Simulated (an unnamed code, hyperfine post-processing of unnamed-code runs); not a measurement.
# Na2Cu2TeO6: working out a paramagnetic 125Te shift

A spin-polarised calculation (DFT, PBEsol+U, plane-wave PAW, default files (PAW set soft_2), collinear spin, scalar-relativistic; the unnamed code) with all Cu moments parallel (S = 0.5 each) puts a spin density ρ↑ − ρ↓ of -0.9475 e/Å³, counted along the moments, at one Te nucleus (6 Cu through links of 96° (4) and 106° (4)). Take g = 2, spin-only moments and Θ = 0 K (a pure Curie law); γ/2π of 125Te is -13.5454 MHz/T.

**Task.** Find the contact field, the hyperfine constant and the contact shift at 330 K and 250 K, supposing that the crystal is a paramagnet with these local moments at both.

1. A spin density ρ_s carries a moment density μB ρ_s, and the contact field is B_c = (2μ₀/3) μB ρ_s. For 1 e/Å³ that is 7.769 T, so B_c = -7.361 T.

2. With H = A S·I summed over the ions, A = γB_c/(2πS) = -13.5454 × −7.361 / 0.5 = 199 MHz.

3. In a field B0 the paramagnet reaches only a fraction of saturation, M/M_sat = g μB (S + 1) B0 / [3 k_B (T − Θ)]. At 330 K this is 2.0355e-03 per tesla, or 1.44 % at 7.05 T.

4. The shift is that fraction of B_c over B0, so B0 drops out: δ = -7.361 × 2.0355e-03 × 10⁶ = -15000 ppm at 330 K.

5. At 250 K it scales by (330 − Θ)/(250 − Θ) = 1.320, to -19800 ppm.

6. The sign says that the spin at the nucleus is opposite to the Cu moments, as where spin polarisation outweighs delocalisation. Over this level and the 1 other of the session's ladder with the same moment and an open gap (any hybrids aside), the field runs from -7.36 to -6.93 T. Spin flips in this cell gave a rough Θ of -136 K, not relied on, which would scale the first shift by 0.71. Orbital and pseudocontact parts are not included.

Cost of the run (unnamed code, SCF and fields at the nuclei, PBEsol+U, spin-polarised, Na2Cu2TeO6, 11 atoms, k-mesh 5×5×4, cutoff 420 eV): 26 s of wall time on 4 threads of Arm Neoverse V2, shared host.

[Hosts, paths, dates, database ids (printed as entryN), source tags and the programs' standing remarks are cut or masked in the printed files.]
